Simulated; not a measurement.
# Ta2CoO6: parallel and opposed starts, part 3 of 3

A self-consistent run ends on one state, which hangs on the start. Several orders of Ta2CoO6 are therefore started and their energies compared.

Plane-wave spin-polarised DFT; first run at PBEsol with U = 3.5 eV on Co d; each input names its own settings.

So far. Step 6 (Order 5, typed as antiferro q=(0,0,1/2) +−+−): The run ends antiferromagnetic, with moments up to 2.56 μB. Step 7 (Order 6, typed as ferro ++): The run ends ferromagnetic, with moments up to 2.56 μB.

## Step 8: Run 7 (antiferro +−)

Level of this step: PBEsol with U = 3.5 eV on Co d; plane-wave spin-polarised DFT, collinear, default PAW files, self-consistent single point.

The same order again, its shells started from the orbital state of the lowest run.

The input, input.yaml:

```yaml
crystal:
  lattice:
    - [4.7358, 0.0, 0.0]
    - [0.0, 4.7358, 0.0]
    - [0.0, 0.0, 9.1708]
  atoms:
    - { symbol: Ta, position: [0.0, 0.0, 0.3304] }
    - { symbol: Ta, position: [0.5, 0.5, 0.8304] }
    - { symbol: Ta, position: [0.5, 0.5, 0.1696] }
    - { symbol: Ta, position: [0.0, 0.0, 0.6696] }
    - { symbol: Co, position: [0.0, 0.0, 0.0], spin: 3.0 }
    - { symbol: Co, position: [0.5, 0.5, 0.5], spin: -3.0 }
    - { symbol: O, position: [0.3109, 0.3109, 0.0] }
    - { symbol: O, position: [0.1891, 0.8109, 0.5] }
    - { symbol: O, position: [0.6891, 0.6891, 0.0] }
    - { symbol: O, position: [0.8109, 0.1891, 0.5] }
    - { symbol: O, position: [0.2967, 0.2967, 0.3255] }
    - { symbol: O, position: [0.2033, 0.7967, 0.8255] }
    - { symbol: O, position: [0.7033, 0.7033, 0.3255] }
    - { symbol: O, position: [0.7967, 0.2033, 0.8255] }
    - { symbol: O, position: [0.7967, 0.2033, 0.1745] }
    - { symbol: O, position: [0.7033, 0.7033, 0.6745] }
    - { symbol: O, position: [0.2033, 0.7967, 0.1745] }
    - { symbol: O, position: [0.2967, 0.2967, 0.6745] }
magnetization:
  spin_polarized: true
kpoints:
  mp_grid: { grid: [8, 8, 4] }
hamiltonian:
  xc: pbesol
  hubbard:
    occupation_matrices:
      a4_more:
        matrix:
          - [0.9929, 0.0, 0.0, 0.0, 0.002]
          - [0.0, 0.9931, 0.003, 0.0, 0.0]
          - [0.0, 0.003, 0.9931, 0.0, 0.0]
          - [0.0, 0.0, 0.0, 0.9973, 0.0]
          - [0.002, 0.0, 0.0, 0.0, 0.9858]
      a4_less:
        matrix:
          - [0.5046, 0.0, 0.0, 0.0004, 0.42]
          - [0.0, 0.5644, 0.4258, 0.0, 0.0]
          - [0.0, 0.4258, 0.5642, 0.0, 0.0]
          - [0.0004, 0.0, 0.0, 0.0433, 0.0005]
          - [0.42, 0.0, 0.0, 0.0005, 0.6088]
      a5_more:
        matrix:
          - [0.9929, 0.0, 0.0, 0.0, -0.002]
          - [0.0, 0.9931, -0.003, 0.0, 0.0]
          - [0.0, -0.003, 0.9931, 0.0, 0.0]
          - [0.0, 0.0, 0.0, 0.9973, 0.0]
          - [-0.002, 0.0, 0.0, 0.0, 0.9858]
      a5_less:
        matrix:
          - [0.5046, 0.0, 0.0, 0.0004, -0.42]
          - [0.0, 0.5644, -0.4258, 0.0, 0.0]
          - [0.0, -0.4258, 0.5642, 0.0, 0.0]
          - [0.0004, 0.0, 0.0, 0.0433, -0.0005]
          - [-0.42, 0.0, 0.0, -0.0005, 0.6088]
    sites:
      - { site: 4, l: d, u_eff: 3.5, starting_ns: [{ spin: up, occupation_matrix: a4_more }, { spin: down, occupation_matrix: a4_less }] }
      - { site: 5, l: d, u_eff: 3.5, starting_ns: [{ spin: up, occupation_matrix: a5_less }, { spin: down, occupation_matrix: a5_more }] }
scf:
  occupations: { method: fermi_dirac, width: 0.1 }
  lower_state_search: "off"
checkpoint:
  write: ground.run
  compress: false
  write_wavefunctions: false
  write_every: 100000
```

The run is started by

```
dft run input.yaml --threads 32 --pin off --max-ram 92160MiB --backend cuda --events-out ev --progress --plain --runs-dir out --max-vram 78GiB
```

Numbers of over 12 decimals in the logs are rounded to 6 here.

The log of the run:

```text
[...]
Crystal: 18 atoms, lattice volume = 205.681 Å³
Basis set: ecut = 420 eV, 4031 PW (Γ)
Bands: 100, of which v1, the nominal top of the filled ones, is band 79 counted from 1 (78 counted from 0)
Symmetry: 4 space group operations
k-points: 102 of 256
[...]
Starting moments: Σ|m| = 6 μB on 2 of 18 sites
[...]
Free energy (F): -56153.006714 eV
[...]
Internal energy: -56153.006711 eV  (E = F + TS)
E sigma→0 (E₀):  -56153.006712 eV
Entropy (-TS):   -0.000003 eV (-0.000 meV/atom)
Fermi energy:    11.212972 eV
[...]
--- Specified on-site occupations, and those of the state reported ---
  electrons in the specified blocks: 14.4950 specified, 14.4928 found
[...]
Occupation matrices written to <dir>
[key lines of the parts left out:]
SCF converged after 14 iterations
Magnetization: -0.0000 μB (79.0000 up, 79.0000 down)
```

It took 6.7 s on 1 × NVIDIA GB200 with 32 threads of Arm Neoverse V2, shared host; peak memory 1.6 GiB; 1.8 min of CPU time.

The run ends antiferromagnetic, with moments up to 2.56 μB.

It ends on the same state as the earlier run of this order.

## Step 9: Ranking

Lowest of the starts tried; no proof of the ground state. Ranking, by row:

| typed order | final state | order kept | energy over the lowest (meV an atom) | energy (meV a magnetic atom) | largest moment (μB) | net moment (μB a cell) | atoms |
| --- | --- | --- | --- | --- | --- | --- | --- |
| antiferro q=(0,1/2,0) +-+- | antiferromagnetic | yes | 0 | 0 | 2.559 | 0 | 36 |
| ferro ++ | ferromagnetic | yes | 0.482 | 4.336 | 2.562 | 6 | 18 |
| antiferro q=(1/2,1/2,0) +-+- | antiferromagnetic | yes | 0.483 | 4.343 | 2.562 | 0 | 36 |
| antiferro q=(0,0,1/2) +-+- | antiferromagnetic | yes | 0.499 | 4.488 | 2.562 | 0 | 36 |
| antiferro +- | antiferromagnetic | yes | 0.519 | 4.67 | 2.562 | 0 | 18 |

## Step 10: Check by the couplings

Couplings from a run on the lowest state (constrained moments), the nearest shells, then any above a tenth of the largest J:

| pair | distance (Å) | mean J (meV) | range within the shell (meV) |
| --- | --- | --- | --- |
| Co–Co | 4.74 | -0.0149 | 0.0051 |
| Co–Co | 5.68 | 0.0223 | 0 |
| Co–Co | 6.70 | -0.542 | 1.2 |
| Co–Co | 8.78 | 3.9e-4 | 0 |
| Co–Co | 9.17 | -5.8e-4 | 0 |
| Co–Co | 9.47 | -0.00125 | 0 |
| Co–Co | 10.32 | -2.9e-4 | 0 |

With E = −Σ J e·e over ordered pairs, summed pair by pair out to 10.59 Å, the orders cost (meV a magnetic atom):

| typed order | self-consistent | from the couplings |
| --- | --- | --- |
| antiferro q=(0,1/2,0) +-+- | 0.0 | 0.0 |
| ferro ++ | 4.3 | 4.2 |
| antiferro q=(1/2,1/2,0) +-+- | 4.3 | 4.3 |
| antiferro q=(0,0,1/2) +-+- | 4.5 | 4.4 |
| antiferro +- | 4.7 | 4.6 |

## Step 11: Summary of results

| Property | Result |
| --- | --- |
| lowest state found | antiferromagnetic (typed antiferro q=(0,1/2,0) +−+−) |
| largest site moment in that state | 2.56 μB |
| net moment a cell in that state | 0 μB |
| next state | ferromagnetic, 4.34 meV a magnetic atom higher |

What this shows: Of the runs that finished, the antiferromagnetic state from the start «antiferro q=(0,1/2,0) +−+−» lies lowest, with moments up to 2.56 μB, 4.3 meV a magnetic atom below the next, a ferromagnetic state. The moments on Co change by no more than 1 % between the orders, so they keep their size. A coupling run on the lowest state with moments reads a negative rotation (-1.2 meV a cell at q = (0.25, -0.50, 0.00) of its cell, a point of a coarse mesh), so another order, collinear or not, may lie lower; for orders in the ranking the self-consistent energies outweigh this reading. The couplings rank the orders as the self-consistent runs do; the largest miss is 0.0941 meV, on an order at 4.34 meV.

**Limits.** Only 5 distinct end states were reached, which is no proof of the ground state: further patterns and wavevectors are not in the ranking. The cell is a database entry; whether it is the phase that this substance takes at low temperature was not checked, so the results belong to this structure alone. The program's own search for lower states was off in the run that this rests on.

[Logs and program files are shortened in this print: banners, set-up blocks, solver, clock and traceback lines can be left out without a mark of their own.]

[Logs are printed without paths, hosts, clocks, repeated set-up lines and the standing remarks that a program may print on its own settings, such as how far it seeks lower states.]

[Hosts, paths, dates, database ids (printed as entryN), source tags and the programs' standing remarks are cut or masked in the printed files.]

[Where a cell is said to come from a database of computed structures, the database is the Materials Project.]
